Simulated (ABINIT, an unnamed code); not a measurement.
# Excitons of SrCl2 (Fm-3m): kernels and approximations, part 2 of 3

Wanted: excitons and ε₂ of SrCl2 (Fm-3m), with cost.

ABINIT 10.8.3.22 (patched build) and the unnamed code; PBE and many-body steps on it, plane waves. Known limits of the many-body steps: not at the basis limit; no spin-orbit coupling; coarse k mesh; bindings not settled in the k mesh.

So far. Step 5 (Excitons): The lowest state lies at 6.040 eV, 1.376 eV under the direct gap. Step 6 (Triplet (no exchange term)): The lowest triplet lies at 6.007 eV; without spin-orbit coupling triplets are dark, so no spectrum is read.

### 7. Beyond Tamm-Dancoff

Level of this step: Bethe-Salpeter equation on PBE with a scissors shift, plane waves, norm-conserving pseudopotentials (ABINIT).

Input file run.abi:

```
acell 3*1.0 Angstrom
rprim 
  -0.000000000000 3.488350000000 3.488350000000
  3.488350000000 -0.000000000000 3.488350000000
  3.488350000000 3.488350000000 -0.000000000000
ntypat 2
znucl 38 17
natom 3
typat 1 2 2
xred 
  0.000000000000 0.000000000000 0.000000000000
  0.250000000000 0.250000000000 0.250000000000
  0.750000000000 0.750000000000 0.750000000000
pp_dirpath "pseudos"
pseudos "Sr.upf, Cl.upf"
ecut 28
ngkpt 2 2 2
nshiftk 1
shiftk 0 0 0
kptopt 1
chksymbreak 0
istwfk *1
occopt 1
irdwfk 1
optdriver 99
bs_calctype 1
mbpt_sciss 1.904 eV
bs_loband 7
nband 17
bs_exchange_term 1
bs_coulomb_term 11
bs_coupling 1
bs_algorithm 1
bs_freq_mesh 0 11 0.1 eV
zcut 0.15 eV
ecuteps 3.6
ecutwfn 14
inclvkb 2
irdscr 1
indata_prefix "in"
outdata_prefix "out"
tmpdata_prefix "tmp"
```

On the command line:

```console
$ abinit run.abi > log
```

Numbers of over 12 decimals in the logs are rounded to 6 here.

What it wrote:

```text
.Version 10.8.3.22 of ABINIT. v10.8.2 released Aug 2026.

 Symmetries : space group Fm -3 m (#225); Bravais cF (face-center cubic)
[... echo of the input left out ...]
== DATASET  1 ==================================================================
-   mpi_nproc: 1, omp_nthreads: -1 (-1 if OMP is not activated)

--- !DatasetInfo
iteration_state: {dtset: 1, }
dimensions: {natom: 3, nkpt: 3, mband: 17, nsppol: 1, nspinor: 1, nspden: 1, mpw: 1459, }
cutoff_energies: {ecut:  14.0, pawecutdg:  -1.0, }
electrons: {nelect:   2.40000000E+01, charge:   0.00000000E+00, occopt:   1.00000000E+00, tsmear:   1.00000000E-02, }

 Exciton: Calculation of dielectric properties by solving the Bethe-Salpeter equation
 in frequency domain and reciprocal space on a transitions basis set.
 Based on a program developed by L. Reining, V. Olevano, F. Sottile,
 S. Albrecht, and G. Onida. Incorporated in ABINIT by M. Giantomassi.

.Using double precision arithmetic ; gwpc =  8

[... cell and pseudopotentials left out ...]
--------------------------------------------------------------------------------

 ==== K-mesh for the wavefunctions ====
 Number of points in the irreducible wedge :     3
[... list of points left out ...]
 Together with 48 symmetry operations and time-reversal symmetry
 yields     8 points in the full Brillouin Zone.

 ==== Q-mesh for the screening function ====
 Number of points in the irreducible wedge :     3
[... list of points left out ...]
 Together with 48 symmetry operations and time-reversal symmetry
 yields     8 points in the full Brillouin Zone.

 vcoul_init : cutoff-mode = AUXILIARY_FUNCTION
 q-points for optical limit:   1
     1)      0.000010    0.000020    0.000030
 setmesh: FFT mesh size selected  =    24x   24x   24
[...]
q = (  0.000000  0.000000  1.211458) [r.l.u.]
 q = (  0.000000  1.049154  1.049154) [r.l.u.]
 q = (  1.049154  0.000000  1.049154) [r.l.u.]
 q = (  1.049154  1.049154  0.000000) [r.l.u.]
 Number of electrons calculated from density =   23.9934; Expected =   24.0000
 average of density, n =  0.041880
 r_s =    1.7864
 omega_plasma =   19.7405 [eV]

. Writing resonant excitonic Hamiltonian on file out_BSR; file size=   0.00 [Gb].
. Writing coupling excitonic Hamiltonian on file out_BSC; file size=   0.00 [Gb].
. Direct diagonalization of the full excitonic Hamiltonian, Matrix size= 480
. Using LAPACK sequential version to solve FHv = ev with H positive definite.
 First excitonic eigenvalue:    6.04 [eV].
 Last  excitonic eigenvalue:   11.76 [eV].

 GW  direct gap       7.42  0.00 [eV]
 EXC direct gap       6.04  0.00 [eV]
 EXC binding energy   1.37  0.00 [eV]

 Excitonic eigenvalues up to the GW energy gap [eV]
241 (  6.04  0.00)
242 (  6.06  0.00)
243 (  6.13  0.00)
[...]
257 (  6.98  0.00)
258 (  6.99  0.00)

 Macroscopic dielectric function:
 omega [eV] <KS_RPA_nlf>  <GW_RPA_nlf>  <BSE>
   0.0000   2.2942   0.0000   2.0307   0.0000   2.1943   0.0000
   0.1000   2.2944   0.0007   2.0308   0.0004   2.1945   0.0006
   0.2000   2.2951   0.0015   2.0312   0.0007   2.1951   0.0012
[...]
0.8000   2.3099   0.0060   2.0384   0.0029   2.2075   0.0050
   0.9000   2.3142   0.0068   2.0404   0.0033   2.2111   0.0057

 Writing KS-RPA macroscopic dielectric function without local fields to file: out_RPA_NLF_MDF
 Writing GW-RPA macroscopic dielectric function without local fields to file: out_GW_NLF_MDF
 Writing EXC Macroscopic dielectric function to file: out_EXC_MDF

== END DATASET(S) ==============================================================
================================================================================

 -outvars: echo values of variables after computation  --------
           etotal      0.0000000000E+00
            nband          17
             nkpt           3
          spgroup         225
 [... the other variables as echoed above ...]

 Calculation completed.
```

Numbers from this step:

```
direct gap of the transition levels              : 7.416 eV
transitions in the window                        : 240
lowest state                                     : 6.04 eV
binding of the lowest state below the direct gap : 1.376 eV
Coulomb term of one mesh cell                    : 1.626 eV
```

The binding is 0.85 times the screened Coulomb term of one mesh cell (1.63 eV), so it is not shown settled.

The lowest state lies at 6.040 eV, 1.376 eV under the direct gap.

Mean over the three Cartesian directions of q; broadening 0.15 eV; transition window only. Limits: finite bands, cutoff and mesh; no spin-orbit coupling; coarse k mesh; exciton not shown settled in the k mesh. Table of ε₂ by photon energy; read off at these points:

```csv
photon energy (eV),BSE,no electron-hole interaction,"Kohn-Sham, no shift"
0.00,0,0,0
0.30,0.00187,0.0011,0.0022
0.60,0.00377,0.00217,0.00447
0.90,0.0057,0.00327,0.0068
1.20,0.00777,0.00447,0.00937
1.50,0.0100,0.00567,0.0121
1.80,0.0126,0.00697,0.0152
2.10,0.0154,0.00837,0.0187
2.40,0.0186,0.00997,0.0229
2.70,0.0224,0.0117,0.0279
2.90,0.0254,0.0129,0.0318
3.20,0.0307,0.0150,0.0390
3.50,0.0373,0.0175,0.0485
3.80,0.0458,0.0204,0.0613
4.10,0.0573,0.0238,0.0798
4.40,0.0735,0.0278,0.109
4.70,0.0979,0.0329,0.161
5.00,0.138,0.0393,0.274
5.30,0.215,0.0476,0.652
5.60,0.400,0.0589,3.19
5.90,1.12,0.0749,1.55
6.20,5.58,0.0994,1.37
6.50,1.68,0.141,3.19
6.80,1.81,0.225,2.14
7.00,3.35,0.346,5.23
7.10,2.40,0.457,5.69
7.40,2.53,1.72,5.22
7.60,4.87,3.96,3.95
7.70,4.13,2.61,5.33
7.90,5.66,1.18,4.81
8.00,5.39,1.12,4.22
8.20,3.54,2.04,1.96
8.40,4.93,3.23,1.29
8.50,4.81,2.23,1.44
8.80,2.27,3.14,3.23
9.10,1.41,4.51,1.68
9.40,1.76,4.16,3.12
9.70,1.06,6.18,2.73
10.00,2.03,3.15,2.24
10.30,2.12,1.30,0.575
10.60,2.15,2.18,0.356
10.90,0.533,2.25,0.644
```

### 8. RPA with local fields (no direct term)

Edit run.abi of step 7 so:

```diff
@@ -28,8 +28,8 @@
 bs_loband 7
-nband 17
+nband 21
 bs_exchange_term 1
-bs_coulomb_term 11
-bs_coupling 1
-bs_algorithm 1
-bs_freq_mesh 0 11 0.1 eV
+bs_coulomb_term 0
+bs_coupling 0
+bs_algorithm 2
+bs_freq_mesh 0 13 0.1 eV
 zcut 0.15 eV
@@ -39,2 +39,4 @@
 irdscr 1
+bs_haydock_niter 300
+bs_haydock_tol -0.02 0
 indata_prefix "in"
```

On the command line:

```console
$ abinit run.abi > log
```

What it wrote:

```text
.Version 10.8.3.22 of ABINIT. v10.8.2 released Aug 2026.

 Symmetries : space group Fm -3 m (#225); Bravais cF (face-center cubic)
[... echo of the input left out ...]
== DATASET  1 ==================================================================
-   mpi_nproc: 1, omp_nthreads: -1 (-1 if OMP is not activated)

--- !DatasetInfo
iteration_state: {dtset: 1, }
dimensions: {natom: 3, nkpt: 3, mband: 21, nsppol: 1, nspinor: 1, nspden: 1, mpw: 1459, }
cutoff_energies: {ecut:  14.0, pawecutdg:  -1.0, }
[...]
0.1000   2.8125   0.0009   2.4677   0.0004   2.3703   0.0004
   0.2000   2.8134   0.0018   2.4682   0.0009   2.3707   0.0008
[...]
0.8000   2.8312   0.0072   2.4772   0.0036   2.3783   0.0031
   0.9000   2.8363   0.0082   2.4798   0.0041   2.3805   0.0035

== END DATASET(S) ==============================================================
================================================================================

 -outvars: echo values of variables after computation  --------
           etotal      0.0000000000E+00
            nband          21
             nkpt           3
          spgroup         225
 [... the other variables as echoed above ...]

 Calculation completed.
```

Numbers from this step:

| Quantity | Value |
| --- | --- |
| direct gap of the transition levels | 7.416 eV |
| transitions in the window | 432 |

### 9. Dielectric constant by perturbation theory

This step: unnamed code; DFT, PBE, linear response to an electric field, plane waves, PAW.

The response to a uniform field gives ε∞, a yardstick for the screening that GW builds on its mesh.

Input file input.yaml:

```yaml
crystal:
  lattice:
    - [0.0, 3.48835, 3.48835]
    - [3.48835, 0.0, 3.48835]
    - [3.48835, 3.48835, 0.0]
  atoms:
    - { symbol: Sr, position: [0.0, 0.0, 0.0] }
    - { symbol: Cl, position: [0.25, 0.25, 0.25] }
    - { symbol: Cl, position: [0.75, 0.75, 0.75] }
kpoints:
  mp_grid: { grid: [6, 6, 6] }
hamiltonian:
  xc: pbe
scf:
  occupations: { method: fixed }
dielectric: {}
```

On the command line:

```console
$ dft run input.yaml --threads 1 --pin off --max-ram 1382MiB --backend cpu --events-out ev --progress --plain --runs-dir out
```

What it wrote:

```text
Engine: dft, aarch64-unknown-linux-gnu
Pseudopotentials: kind: paw
Pseudopotential: Sr, paw, valence charge 10, recommended cutoff 420 eV (normal), Sr.paw
Pseudopotential: Cl, paw, valence charge 7, recommended cutoff 420 eV (normal), Cl.paw
Functional definition: PBE
  parameter kappa = 0.804
  parameter beta = 0.066725
  exchange = pbe_x(kappa = kappa, mu = beta*pi^2/3)
  correlation = pbe_c(beta = beta)
[...]
0.00000    2.49612    0.00000
         0.00000   -0.00000    2.49612
    site 1:
        -1.24806   -0.00000    0.00000
        -0.00000   -1.24806   -0.00000
         0.00000    0.00000   -1.24806
    site 2:
        -1.24806   -0.00000    0.00000
        -0.00000   -1.24806   -0.00000
         0.00000    0.00000   -1.24806
  Z* charge neutrality: 2.486e-5 e pre-enforcement
  k-mesh period / interband length: 29.6 Å / 1.27 Å = 23.39 at k = (0.0000, 0.0000, 0.0000), direct gap 5.677 eV — 14 or more, which is no proof of convergence
[key lines of the parts left out:]
SCF converged after 8 iterations
Free energy (F): -5710.724850 eV
Fermi energy:    3.098772 eV
```

The job ended after 12 s (1 thread; peak memory 0.5 GiB).

The field response gives a mean ε∞ of 2.92, which the model screening below takes as its input.

### 10. Model screening

This step: ABINIT 10.8.3.22 (patched build); Bethe-Salpeter equation on PBE with a scissors shift, plane waves, norm-conserving pseudopotentials.

Edit run.abi of step 8 so:

```diff
@@ -30,3 +30,3 @@
 bs_exchange_term 1
-bs_coulomb_term 0
+bs_coulomb_term 21
 bs_coupling 0
@@ -38,3 +38,4 @@
 inclvkb 2
-irdscr 1
+mdf_epsinf 2.92
+irdden 1
 bs_haydock_niter 300
```

On the command line:

```console
$ abinit run.abi > log
```

What it wrote:

```text
.Version 10.8.3.22 of ABINIT. v10.8.2 released Aug 2026.

 Symmetries : space group Fm -3 m (#225); Bravais cF (face-center cubic)
[... echo of the input left out ...]
== DATASET  1 ==================================================================
-   mpi_nproc: 1, omp_nthreads: -1 (-1 if OMP is not activated)

--- !DatasetInfo
iteration_state: {dtset: 1, }
dimensions: {natom: 3, nkpt: 3, mband: 21, nsppol: 1, nspinor: 1, nspden: 1, mpw: 1459, }
cutoff_energies: {ecut:  14.0, pawecutdg:  -1.0, }
[...]
0.1000   2.8125   0.0009   2.4677   0.0004   2.7241   0.0008
   0.2000   2.8134   0.0018   2.4682   0.0009   2.7248   0.0015
[...]
0.8000   2.8312   0.0072   2.4772   0.0036   2.7403   0.0063
   0.9000   2.8363   0.0082   2.4798   0.0041   2.7447   0.0071

== END DATASET(S) ==============================================================
================================================================================

 -outvars: echo values of variables after computation  --------
           etotal      0.0000000000E+00
            nband          21
             nkpt           3
          spgroup         225
 [... the other variables as echoed above ...]

 Calculation completed.
```

Numbers from this step:

* direct gap of the transition levels: 7.416 eV
* transitions in the window: 432
* Coulomb term of one mesh cell: 1.595 eV

### 11. Empty states on the mesh, 4×4×4 mesh, 27 bands

This step: DFT, PBE, plane waves, norm-conserving pseudopotentials.

Input file run.abi:

```
acell 3*1.0 Angstrom
rprim 
  -0.000000000000 3.488350000000 3.488350000000
  3.488350000000 -0.000000000000 3.488350000000
  3.488350000000 3.488350000000 -0.000000000000
ntypat 2
znucl 38 17
natom 3
typat 1 2 2
xred 
  0.000000000000 0.000000000000 0.000000000000
  0.250000000000 0.250000000000 0.250000000000
  0.750000000000 0.750000000000 0.750000000000
pp_dirpath "pseudos"
pseudos "Sr.upf, Cl.upf"
ecut 28
ngkpt 4 4 4
nshiftk 1
shiftk 0.11 0.21 0.31
kptopt 3
chksymbreak 0
iscf -2
irdden 1
istwfk *1
nband 27
nbdbuf 4
tolwfr 1e-09
nstep 60
prtvol 0
indata_prefix "in"
outdata_prefix "out"
tmpdata_prefix "tmp"
```

On the command line:

```console
$ abinit run.abi > log
```

What it wrote:

```text
.Version 10.8.3.22 of ABINIT. v10.8.2 released Aug 2026.

 Symmetries : space group Fm -3 m (#225); Bravais cF (face-center cubic)
[... echo of the input left out ...]
== DATASET  1 ==================================================================
-   mpi_nproc: 1, omp_nthreads: -1 (-1 if OMP is not activated)

--- !DatasetInfo
iteration_state: {dtset: 1, }
dimensions: {natom: 3, nkpt: 64, mband: 27, nsppol: 1, nspinor: 1, nspden: 1, mpw: 4071, }
cutoff_energies: {ecut:  28.0, pawecutdg:  -1.0, }
[...]
-0.01480    0.04570    0.04830    0.04909    0.26144    0.28695    0.28728    0.38109
   0.38348    0.39176    0.40318    0.41290    0.41373    0.56001    0.56403    0.57142
   0.65641    0.65674    0.66270
 prteigrs : prtvol=0 or 1, do not print more k-points.

== END DATASET(S) ==============================================================
================================================================================

 -outvars: echo values of variables after computation  --------
            nband          27
             nkpt          64
          spgroup         225
 [... the other variables as echoed above ...]

 Calculation completed.
```

Hardware: 1 MPI rank.

Numbers from this step:

```
gap                                                           : 5.457 eV
k of the valence top                                          : -0.4725, -0.4475, 0.0775
k of the conduction bottom                                    : 0.0275, 0.0525, 0.0775
least direct gap                                              : 5.585 eV
k points computed                                             : 64
lowest point of the top converged band, above the valence top : 11.78 eV
```

On this mesh the gap is 5.457 eV.

### 12. Denser, shifted k mesh (4×4×4)

This step: Bethe-Salpeter equation on PBE with a scissors shift, plane waves, norm-conserving pseudopotentials.

Edit run.abi of step 11 so:

```diff
@@ -21,10 +21,23 @@
 chksymbreak 0
-iscf -2
+istwfk *1
+occopt 1
+irdwfk 1
+optdriver 99
+bs_calctype 1
+mbpt_sciss 1.904 eV
+bs_loband 7
+nband 21
+bs_exchange_term 1
+bs_coulomb_term 21
+bs_coupling 0
+bs_algorithm 2
+bs_freq_mesh 0 13 0.1 eV
+zcut 0.15 eV
+ecuteps 3
+ecutwfn 14
+inclvkb 2
+mdf_epsinf 2.92
 irdden 1
-istwfk *1
-nband 27
-nbdbuf 4
-tolwfr 1e-09
-nstep 60
-prtvol 0
+bs_haydock_niter 300
+bs_haydock_tol -0.02 0
 indata_prefix "in"
```

On the command line:

```console
$ abinit run.abi > log
```

What it wrote:

```text
.Version 10.8.3.22 of ABINIT. v10.8.2 released Aug 2026.

 Symmetries : space group Fm -3 m (#225); Bravais cF (face-center cubic)
[... echo of the input left out ...]
== DATASET  1 ==================================================================
-   mpi_nproc: 1, omp_nthreads: -1 (-1 if OMP is not activated)

--- !DatasetInfo
iteration_state: {dtset: 1, }
dimensions: {natom: 3, nkpt: 64, mband: 21, nsppol: 1, nspinor: 1, nspden: 1, mpw: 1446, }
cutoff_energies: {ecut:  14.0, pawecutdg:  -1.0, }
[...]
0.1000   2.6469   0.0007   2.3455   0.0004   2.6044   0.0007
   0.2000   2.6476   0.0014   2.3459   0.0008   2.6051   0.0013
[...]
0.8000   2.6620   0.0058   2.3535   0.0031   2.6185   0.0054
   0.9000   2.6661   0.0066   2.3556   0.0035   2.6224   0.0061

== END DATASET(S) ==============================================================
================================================================================

 -outvars: echo values of variables after computation  --------
           etotal      0.0000000000E+00
            nband          21
             nkpt          64
          spgroup         225
 [... the other variables as echoed above ...]

 Calculation completed.
```

Hardware: 1 MPI rank.

This step gave:

* direct gap of the transition levels: 7.489 eV
* transitions in the window: 3456
* Coulomb term of one mesh cell: 0.7976 eV

### 13. Empty states on the mesh, 4×4×4 mesh, 27 bands

This step: DFT, PBE, plane waves, norm-conserving pseudopotentials.

Edit run.abi of step 12 so:

```diff
@@ -21,23 +21,10 @@
 chksymbreak 0
+iscf -2
+irdden 1
 istwfk *1
-occopt 1
-irdwfk 1
-optdriver 99
-bs_calctype 1
-mbpt_sciss 1.904 eV
-bs_loband 7
-nband 21
-bs_exchange_term 1
-bs_coulomb_term 21
-bs_coupling 0
-bs_algorithm 2
-bs_freq_mesh 0 13 0.1 eV
-zcut 0.15 eV
-ecuteps 3
-ecutwfn 14
-inclvkb 2
-mdf_epsinf 2.92
-irdden 1
-bs_haydock_niter 300
-bs_haydock_tol -0.02 0
+nband 27
+nbdbuf 4
+tolwfr 1e-09
+nstep 60
+prtvol 0
 indata_prefix "in"
```

On the command line:

```console
$ abinit run.abi > log
```

What it wrote:

```text
.Version 10.8.3.22 of ABINIT. v10.8.2 released Aug 2026.

 Symmetries : space group Fm -3 m (#225); Bravais cF (face-center cubic)
[... echo of the input left out ...]
== DATASET  1 ==================================================================
-   mpi_nproc: 1, omp_nthreads: -1 (-1 if OMP is not activated)

--- !DatasetInfo
iteration_state: {dtset: 1, }
dimensions: {natom: 3, nkpt: 64, mband: 27, nsppol: 1, nspinor: 1, nspden: 1, mpw: 4071, }
cutoff_energies: {ecut:  28.0, pawecutdg:  -1.0, }
[...]
-0.01480    0.04570    0.04830    0.04909    0.26144    0.28695    0.28728    0.38109
   0.38348    0.39176    0.40318    0.41290    0.41373    0.56001    0.56403    0.57142
   0.65641    0.65674    0.66270
 prteigrs : prtvol=0 or 1, do not print more k-points.

== END DATASET(S) ==============================================================
================================================================================

 -outvars: echo values of variables after computation  --------
            nband          27
             nkpt          64
          spgroup         225
 [... the other variables as echoed above ...]

 Calculation completed.
```

This step gave:

| Quantity | Value |
| --- | --- |
| gap | 5.457 eV |
| k of the valence top | -0.4725, -0.4475, 0.0775 |
| k of the conduction bottom | 0.0275, 0.0525, 0.0775 |
| least direct gap | 5.585 eV |
| k points computed | 64 |
| lowest point of the top converged band, above the valence top | 11.78 eV |

On this mesh the gap is 5.457 eV.

[end of part 2 of 3]

[Paths, hosts, dates, memory and timing lines, banners, echoed tables and standing remarks are left out of the program output.]

[Logs are printed without paths, hosts, clocks, repeated set-up lines and the standing remarks that a program may print on its own settings, such as how far it seeks lower states.]

[Runs of the session that timed out or met a known fault of the program may be left out.]

[Hosts, paths, dates, database ids (printed as entryN), source tags and the programs' standing remarks are cut or masked in the printed files.]

[G0W0 gaps are taken among the corrected bands and points alone; a level outside them can change the order at an edge.]

[Where the unnamed code stands beside ABINIT at settings called matched, ABINIT's density can come from a denser mesh and the files from another edition; pairs whose starting gaps differed by over 0.03 eV were left out, so agreement reads better than it is.]
